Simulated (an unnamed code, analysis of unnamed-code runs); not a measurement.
# A defect in a sheet: V_Pb-I_O in monolayer PbO, part 2 of 3

We look for the structure, spin, formation energy and gap states of neutral V_Pb-I_O in monolayer PbO. Model: a cell of 32 host atoms with 1 Pb and 1 O taken out and 1 I put in.

unnamed code; plane-wave PAW DFT, PBE; supercells relaxed in a periodic cell with vacuum, the primitive cell and the final single points with the Coulomb interaction cut along the normal.

So far. Step 4 (Band edges against the vacuum level): The band edges were searched for over the zone, on the density of this mesh. The valence top lies 4.86 eV and the conduction bottom 1.94 eV below the vacuum level: a gap of 2.93 eV.

**5. Relaxing the neutral defect**

Level of this step: plane-wave PAW DFT, PBE, fully periodic cell with vacuum; relaxation of a defect in a monolayer at fixed charge, a uniform background where charged (unnamed code).

Atoms start from random displacements, so no symmetry is imposed. The relaxation runs in a plain periodic cell, 17 Å high against 32 Å with the cut-off, with 14 Å between the perfect sheet and its image; that is cheaper, but a defect with a dipole feels the field of its images there. The electron count is odd, and the moment is held at 1 μB.

q0_M1.relax_smeared/input.yaml reads:

```yaml
crystal:
  lattice:
    - [10.45407622, 0.0, 0.0]
    - [0.0, 11.47661691, 0.0]
    - [0.0, 0.0, 17.0]
  atoms:
    - { symbol: Pb, position: [-0.00707564, -0.00068423, 0.42194459] }
    - { symbol: Pb, position: [0.49292436, 0.24931577, 0.57805541] }
    - { symbol: Pb, position: [0.24292436, 0.47476523, 0.57805541] }
    - { symbol: Pb, position: [0.24292436, 0.22476523, 0.42194459] }
    - { symbol: O, position: [0.44979264, 0.18667173, 0.4556443] }
    - { symbol: O, position: [0.44979264, 0.43667173, 0.5443557] }
    - { symbol: O, position: [0.19979264, 0.03740927, 0.4556443] }
    - { symbol: O, position: [0.19979264, 0.28740927, 0.5443557] }
    - { symbol: Pb, position: [-0.00707564, 0.49931577, 0.42194459] }
    - { symbol: Pb, position: [0.49292436, 0.74931577, 0.57805541] }
    - { symbol: Pb, position: [0.24292436, 0.97476523, 0.57805541] }
    - { symbol: Pb, position: [0.24292436, 0.72476523, 0.42194459] }
    - { symbol: O, position: [0.44979264, 0.68667173, 0.4556443] }
    - { symbol: O, position: [0.44979264, 0.93667173, 0.5443557] }
    - { symbol: O, position: [0.19979264, 0.53740927, 0.4556443] }
    - { symbol: O, position: [0.19979264, 0.78740927, 0.5443557] }
    - { symbol: Pb, position: [0.49292436, -0.00068423, 0.42194459] }
    - { symbol: Pb, position: [0.99292436, 0.24931577, 0.57805541] }
    - { symbol: Pb, position: [0.74292436, 0.47476523, 0.57805541] }
    - { symbol: Pb, position: [0.74292436, 0.22476523, 0.42194459] }
    - { symbol: O, position: [0.94979264, 0.18667173, 0.4556443] }
    - { symbol: O, position: [0.94979264, 0.43667173, 0.5443557] }
    - { symbol: O, position: [0.69979264, 0.03740927, 0.4556443] }
    - { symbol: O, position: [0.69979264, 0.28740927, 0.5443557] }
    - { symbol: Pb, position: [0.99292436, 0.74931577, 0.57805541] }
    - { symbol: Pb, position: [0.74292436, 0.97476523, 0.57805541] }
    - { symbol: Pb, position: [0.74292436, 0.72476523, 0.42194459] }
    - { symbol: O, position: [0.94979264, 0.68667173, 0.4556443] }
    - { symbol: O, position: [0.94979264, 0.93667173, 0.5443557] }
    - { symbol: I, position: [0.69979264, 0.53740927, 0.4556443] }
    - { symbol: O, position: [0.69979264, 0.78740927, 0.5443557] }
basis:
  ecutwfc: 420
  xc_grid: 2
hamiltonian:
  xc: pbe
kpoints:
  mp_grid: { grid: [1, 1, 1] }
magnetization:
  spin_polarized: true
  initial_magnetization: 1
  spin_locking: { lock_magnetization: hard }
scf:
  occupations: { method: fermi_dirac, width: 0.01 }
  max_iter: 100
output:
  forces: true
relax:
  f_tol: 0.02
  max_steps: 80
  random_displacement: { amplitude: 0.03, seed: 3815 }
```

Run with:

```console
dft run input.yaml --threads 8 --pin off --max-ram 15073MiB --backend cpu --events-out ev --progress --plain --runs-dir out
```

Numbers of over 12 decimals in the logs are rounded to 6 here.

Log:

```text
[...]
Crystal: 31 atoms, lattice volume = 2039.616 Å³
Basis set: ecut = 420 eV, 39857 PW (Γ), exchange–correlation on 144×160×240 points (8 copies of the dense FFT grid, shifted against one another)
Bands: 191, of which v1, the nominal top of the filled ones, is band 159 counted from 1 (158 counted from 0)
Symmetry: 1 space group operations
k-points: 1
[...]
Starting moments: Σ|m| = 1 μB on 31 of 31 sites
[...]
SCF iter   1: F=—  HF=-194644.337933 eV  |F-HF|=—  |Δ(HF+E_count)|=         —  Δρ=3.89e-2 (↑3.77e-2 ↓3.89e-2)  dr2=1.65e2  dr2_m=7.13e-2  M=1.000 μB ∫|m|=1.069 μB  β_m=0.30  ethr=3.10e-3  ⟨swp⟩=11.0  Hψ=2094  notcnv=0  defer=22
[...]
spin=Collinear: Resta preconditioning applied to the charge; magnetization (m = ρ↑ − ρ↓) channel mixes plain (no charge-response kernel on spin).
SCF iter   2: F=—  HF=-194606.908179 eV  |F-HF|=—  |Δ(HF+E_count)|=    3.74e1  Δρ=1.35e-2 (↑1.06e-2 ↓1.35e-2)  dr2=7.58e0  dr2_m=2.52e-1  M=1.000 μB ∫|m|=1.076 μB  β_m=0.30  ethr=3.10e-3  ⟨swp⟩=5.5  Hψ=885  notcnv=0  defer=50
[...]
SCF iter  17: F=-194605.346966 eV  HF=-194605.346967 eV  |F-HF|=2.33e-7  |Δ(HF+E_count)|=   9.78e-8  Δρ=3.10e-6 (↑1.85e-6 ↓3.10e-6)  dr2=3.29e-7  dr2_m=5.13e-8  M=1.000 μB ∫|m|=1.188 μB  ethr=2.57e-10  ⟨swp⟩=3.0  Hψ=778  notcnv=0
SCF 1 converged in 17 iterations: F = -194605.346966 eV  dr2 = 3.29e-7
[...]
relax step   1: F+E_penalty+E_count = -194605.34696641 eV  Δ(F+E_penalty+E_count) = +0.000e0 eV  max|allowed force component| = 1.420e1 eV/Å  Δτ_max = 0.0000 Å  (17 SCF iters, dr2 threshold 1.00e-5 eV, accepted)
[...]
relax step   2: F+E_penalty+E_count = -194611.03227286 eV  Δ(F+E_penalty+E_count) = -5.685e0 eV  max|allowed force component| = 4.682e0 eV/Å  Δτ_max = 0.1997 Å  (12 SCF iters, dr2 threshold 1.00e-4 eV, accepted)
relax step   3: F+E_penalty+E_count = -194612.59535861 eV  Δ(F+E_penalty+E_count) = -1.563e0 eV  max|allowed force component| = 1.739e0 eV/Å  Δτ_max = 0.1947 Å  (12 SCF iters, dr2 threshold 1.00e-4 eV, accepted)
relax step   4: F+E_penalty+E_count = -194613.21286768 eV  Δ(F+E_penalty+E_count) = -6.175e-1 eV  max|allowed force component| = 8.314e-1 eV/Å  Δτ_max = 0.1947 Å  (14 SCF iters, dr2 threshold 1.00e-4 eV, accepted)
relax step   5: F+E_penalty+E_count = -194613.51271431 eV  Δ(F+E_penalty+E_count) = -2.998e-1 eV  max|allowed force component| = 4.365e-1 eV/Å  Δτ_max = 0.1947 Å  (13 SCF iters, dr2 threshold 9.53e-5 eV, accepted)
relax step   6: F+E_penalty+E_count = -194613.74385310 eV  Δ(F+E_penalty+E_count) = -2.311e-1 eV  max|allowed force component| = 3.816e-1 eV/Å  Δτ_max = 0.2000 Å  (16 SCF iters, dr2 threshold 4.36e-5 eV, accepted)
relax step   7: F+E_penalty+E_count = -194613.88822637 eV  Δ(F+E_penalty+E_count) = -1.444e-1 eV  max|allowed force component| = 2.198e-1 eV/Å  Δτ_max = 0.1948 Å  (12 SCF iters, dr2 threshold 4.02e-5 eV, accepted)
relax step   8: F+E_penalty+E_count = -194613.96064068 eV  Δ(F+E_penalty+E_count) = -7.241e-2 eV  max|allowed force component| = 1.552e-1 eV/Å  Δτ_max = 0.1937 Å  (16 SCF iters, dr2 threshold 1.60e-5 eV, accepted)
relax step   9: F+E_penalty+E_count = -194614.00579785 eV  Δ(F+E_penalty+E_count) = -4.516e-2 eV  max|allowed force component| = 7.815e-2 eV/Å  Δτ_max = 0.2000 Å  (16 SCF iters, dr2 threshold 7.99e-6 eV, accepted)
relax step  10: F+E_penalty+E_count = -194614.03407516 eV  Δ(F+E_penalty+E_count) = -2.828e-2 eV  max|allowed force component| = 8.039e-2 eV/Å  Δτ_max = 0.1915 Å  (36 SCF iters, dr2 threshold 1.55e-6 eV, accepted)
relax step  11: F+E_penalty+E_count = -194614.04791127 eV  Δ(F+E_penalty+E_count) = -1.384e-2 eV  max|allowed force component| = 1.189e-1 eV/Å  Δτ_max = 0.1951 Å  (17 SCF iters, dr2 threshold 1.64e-6 eV, accepted)
relax step  12: F+E_penalty+E_count = -194614.08605495 eV  Δ(F+E_penalty+E_count) = -3.814e-2 eV  max|allowed force component| = 1.119e-1 eV/Å  Δτ_max = 0.2000 Å  (16 SCF iters, dr2 threshold 1.41e-5 eV, accepted)
relax step  13: F+E_penalty+E_count = -194614.11240536 eV  Δ(F+E_penalty+E_count) = -2.635e-2 eV  max|allowed force component| = 1.314e-1 eV/Å  Δτ_max = 0.1991 Å  (14 SCF iters, dr2 threshold 1.11e-5 eV, accepted)
relax step  14: F+E_penalty+E_count = -194614.11958717 eV  Δ(F+E_penalty+E_count) = -7.182e-3 eV  max|allowed force component| = 1.110e-1 eV/Å  Δτ_max = 0.1214 Å  (12 SCF iters, dr2 threshold 1.53e-5 eV, accepted)
relax step  15: F+E_penalty+E_count = -194614.07008415 eV  Δ(F+E_penalty+E_count) = +4.950e-2 eV  max|allowed force component| = 2.857e-1 eV/Å  Δτ_max = 0.2000 Å  (16 SCF iters, dr2 threshold 8.80e-6 eV, rejected (line search))
relax step  16: F+E_penalty+E_count = -194614.12986084 eV  Δ(F+E_penalty+E_count) = -1.027e-2 eV  max|allowed force component| = 1.014e-1 eV/Å  Δτ_max = 0.1000 Å  (17 SCF iters, accepted)
relax step  17: F+E_penalty+E_count = -194614.12820123 eV  Δ(F+E_penalty+E_count) = +1.660e-3 eV  max|allowed force component| = 1.163e-1 eV/Å  Δτ_max = 0.1000 Å  (12 SCF iters, dr2 threshold 7.35e-6 eV, rejected (line search))
relax step  18: F+E_penalty+E_count = -194614.13682656 eV  Δ(F+E_penalty+E_count) = -6.966e-3 eV  max|allowed force component| = 2.885e-2 eV/Å  Δτ_max = 0.0487 Å  (16 SCF iters, accepted)
relax step  19: F+E_penalty+E_count = -194614.13771605 eV  Δ(F+E_penalty+E_count) = -8.895e-4 eV  max|allowed force component| = 2.907e-2 eV/Å  Δτ_max = 0.0305 Å  (15 SCF iters, accepted)
relax step  20: F+E_penalty+E_count = -194614.13846704 eV  Δ(F+E_penalty+E_count) = -7.510e-4 eV  max|allowed force component| = 2.171e-2 eV/Å  Δτ_max = 0.0098 Å  (14 SCF iters, accepted)
[...]
relax step  21: F+E_penalty+E_count = -194614.13896442 eV  Δ(F+E_penalty+E_count) = -4.974e-4 eV  max|allowed force component| = 1.037e-2 eV/Å  Δτ_max = 0.0113 Å  (14 SCF iters, accepted)
SCF converged after 14 iterations
Stability checked in part: among states of this total moment the steps that led to this state did not find it unstable. No probe was made; neither looks for a lower state of another moment (fixed_total_moment; see scf.lower_state_search)
Magnetization: 1.0000 μB (159.0000 up, 158.0000 down)
Absolute magnetization: 1.1589 μB (∫|ρ↑−ρ↓|, with the PAW one-centre terms)
[...]
Per-site moments (μB) at R_I (Å): [(0.00157952, 0.926609), (0.000685514, 0.916946), (0.00602736, 0.915872), [... 28 left out ...]
Free energy (F): -194614.138964 eV
[...]
Internal energy: -194614.138695 eV  (E = F + TS)
E sigma→0 (E₀):  -194614.138830 eV
Entropy (-TS):   -0.000270 eV (-0.009 meV/atom)
Fermi energy:    -1.041106 (↑ 0.329917, ↓ -1.041171) eV
[...]
--- Forces (eV/Å), atoms counted from 1 ---
  atom   1  Pb    -0.00207641    -0.00303359    -0.00557067
  atom   2  Pb    -0.00607505     0.00275125     0.00155186
  atom   3  Pb     0.00154235    -0.00361823    -0.00276358
  atom   4  Pb     0.00353175     0.00346653     0.00528678
  atom   5  O      0.00340117     0.00200375     0.00092798
  atom   6  O      0.00605218     0.00005134    -0.00170070
  atom   7  O      0.00100518     0.00324659     0.00018086
  atom   8  O      0.00187531     0.00053703    -0.00237456
  atom   9  Pb     0.00134963    -0.00601654    -0.01037193
  atom  10  Pb    -0.00656293     0.00475919     0.00065392
  atom  11  Pb     0.00050102    -0.00673119    -0.00316492
  atom  12  Pb     0.00340716     0.00067863     0.00079112
  atom  13  O      0.00551160    -0.00071848     0.00378332
  atom  14  O      0.00123171    -0.00014305    -0.00036944
  atom  15  O      0.00633461    -0.00253644     0.00760141
  atom  16  O     -0.00234462     0.00305957     0.00057517
  atom  17  Pb    -0.00133594    -0.00316584     0.00059130
  atom  18  Pb     0.00228136    -0.00292042     0.00843874
  atom  19  Pb    -0.00790617    -0.00484161     0.00341865
  atom  20  Pb    -0.00422822     0.00276426    -0.00704043
  atom  21  O     -0.00116365    -0.00098961    -0.00189748
  atom  22  O     -0.00244137     0.00702412     0.00180733
  atom  23  O      0.00133202    -0.00326719    -0.00281067
  atom  24  O      0.00084451    -0.00178859     0.00624506
  atom  25  Pb     0.00261678     0.00614159     0.00273417
  atom  26  Pb     0.00007448     0.00348824    -0.00003186
  atom  27  Pb     0.00093179     0.00569708    -0.00590808
  atom  28  O     -0.00265520     0.00087636     0.00245997
  atom  29  O     -0.00004468    -0.00054006     0.00068832
  atom  30  I     -0.00827184    -0.00563041    -0.00798440
  atom  31  O      0.00128272    -0.00060409     0.00425709
  max |Σ_I F_I| component: 4.33e-6 eV/Å
--- Relaxed structure (21 steps of the walk, 19 accepted, 0 SCFs on fresh bases) ---
  F+E_penalty+E_count = -194614.13896442 eV   max|allowed force component| = 1.037e-2 eV/Å
  atoms:
    - { symbol: Pb, position: [0.010144, -0.008784, 0.425356] }
    - { symbol: Pb, position: [0.509577, 0.224776, 0.586651] }
    - { symbol: Pb, position: [0.265756, 0.472643, 0.582500] }
    - { symbol: Pb, position: [0.251426, 0.231944, 0.429669] }
    - { symbol: O, position: [0.451206, 0.177795, 0.463914] }
    - { symbol: O, position: [0.463959, 0.410317, 0.561721] }
    - { symbol: O, position: [0.207505, 0.043922, 0.464136] }
    - { symbol: O, position: [0.189635, 0.297615, 0.547548] }
    - { symbol: Pb, position: [0.000653, 0.523814, 0.417675] }
    - { symbol: Pb, position: [0.507370, 0.765718, 0.604585] }
    - { symbol: Pb, position: [0.232483, 0.971613, 0.587054] }
    - { symbol: Pb, position: [0.300122, 0.715806, 0.429932] }
    - { symbol: O, position: [0.498126, 0.697269, 0.483715] }
    - { symbol: O, position: [0.446522, 0.944188, 0.562003] }
    - { symbol: O, position: [0.205599, 0.546791, 0.464795] }
    - { symbol: O, position: [0.204361, 0.791043, 0.538889] }
    - { symbol: Pb, position: [0.477008, -0.010413, 0.435634] }
    - { symbol: Pb, position: [0.971384, 0.272014, 0.570166] }
    - { symbol: Pb, position: [0.667842, 0.478783, 0.529075] }
    - { symbol: Pb, position: [0.738008, 0.199071, 0.415275] }
    - { symbol: O, position: [0.943733, 0.173943, 0.456537] }
    - { symbol: O, position: [0.922622, 0.442664, 0.522529] }
    - { symbol: O, position: [0.694518, 0.016396, 0.464517] }
    - { symbol: O, position: [0.698093, 0.281347, 0.531806] }
    - { symbol: Pb, position: [0.997935, 0.739933, 0.574678] }
    - { symbol: Pb, position: [0.765591, 0.986921, 0.588860] }
    - { symbol: Pb, position: [0.714135, 0.768963, 0.435583] }
    - { symbol: O, position: [0.923826, 0.697004, 0.454751] }
    - { symbol: O, position: [0.963279, 0.932863, 0.548147] }
    - { symbol: I, position: [0.667815, 0.498405, 0.341972] }
    - { symbol: O, position: [0.712951, 0.800519, 0.567986] }
```

Elapsed: 6 min, on 8 threads of Arm Neoverse V1, shared host; peak memory 2.6 GiB; 46 min of CPU time.

In the next tables energies count from the displaced start, and moves from the positions in the input.

The steps of the relaxation:

```csv
step,energy less that of the first step (eV),largest force component (eV/Å)
1,0.0000,14.1989
2,-5.6853,4.6824
3,-7.2484,1.7389
4,-7.8659,0.8314
5,-8.1657,0.4365
6,-8.3969,0.3816
7,-8.5413,0.2198
8,-8.6137,0.1552
9,-8.6588,0.0782
10,-8.6871,0.0804
11,-8.7009,0.1189
12,-8.7391,0.1119
13,-8.7654,0.1314
14,-8.7726,0.1110
15,-8.7231,0.2857
16,-8.7829,0.1014
17,-8.7812,0.1163
18,-8.7899,0.0288
19,-8.7907,0.0291
20,-8.7915,0.0217
21,-8.7920,0.0104
```

Relaxation steps 15, 17 were tried and not accepted.

The atoms that moved most (Å, from the sites as typed, ahead of the random displacement, the mean shift of all atoms taken out):

```csv
atom,dx,dy,dz,length
I30,-0.339,-0.447,-1.938,2.017
Pb19,-0.789,0.047,-0.838,1.152
O13,0.501,0.122,0.472,0.699
Pb27,-0.305,0.508,0.227,0.634
Pb12,0.594,-0.102,0.131,0.616
Pb10,0.147,0.189,0.446,0.506
O22,-0.288,0.069,-0.376,0.479
O31,0.133,0.151,0.396,0.445
```

Final coordinates:

```xyz
31
Lattice="10.4541 0.0000 0.0000 0.0000 11.4766 0.0000 0.0000 0.0000 17.0000" Properties=species:S:1:pos:R:3
Pb    0.1060   -0.1008    7.2311
Pb    5.3272    2.5797    9.9731
Pb    2.7782    5.4243    9.9025
Pb    2.6284    2.6619    7.3044
O     4.7169    2.0405    7.8865
O     4.8503    4.7090    9.5493
O     2.1693    0.5041    7.8903
O     1.9825    3.4156    9.3083
Pb    0.0068    6.0116    7.1005
Pb    5.3041    8.7878   10.2780
Pb    2.4304   11.1508    9.9799
Pb    3.1375    8.2150    7.3089
O     5.2074    8.0023    8.2232
O     4.6680   10.8361    9.5540
O     2.1494    6.2753    7.9015
O     2.1364    9.0785    9.1611
Pb    4.9867   -0.1195    7.4058
Pb   10.1549    3.1218    9.6928
Pb    6.9817    5.4948    8.9943
Pb    7.7152    2.2847    7.0597
O     9.8659    1.9963    7.7611
O     9.6452    5.0803    8.8830
O     7.2605    0.1882    7.8968
O     7.2979    3.2289    9.0407
Pb   10.4325    8.4919    9.7695
Pb    8.0035   11.3265   10.0106
Pb    7.4656    8.8251    7.4049
O     9.6577    7.9992    7.7308
O    10.0702   10.7061    9.3185
I     6.9814    5.7200    5.8135
O     7.4532    9.1873    9.6558
```

The atoms nearest to the centre after the run:

```csv
atom,distance (Å)
Pb19,1.747
I30,1.862
O13,2.368
O6,2.790
Pb27,3.087
O24,3.342
O22,3.794
Pb12,3.815
```

All neutral relaxations:

```csv
moment (μB),filling,outcome,structures computed,largest displacement from the input (Å),added thickness (Å),time
1,fixed,not converged,5,-,-,2.5 min
1,smeared,converged,21,2.02,1.81,6 min
```

With the common shift of the atoms taken out, the largest displacement is 2.02 Å, and the sheet with its defect is 1.81 Å thicker than the perfect one.

(Part 2 of 3 ends here.)

[Logs are printed without paths, hosts, clocks, repeated set-up lines and the standing remarks that a program may print on its own settings, such as how far it seeks lower states.]

[Hosts, paths, dates, database ids (printed as entryN), source tags and the programs' standing remarks are cut or masked in the printed files.]

[Maps of the electrostatic potential energy from the unnamed code leave out the sawtooth potential of an applied field or a dipole correction, so their vacuum need not be flat.]
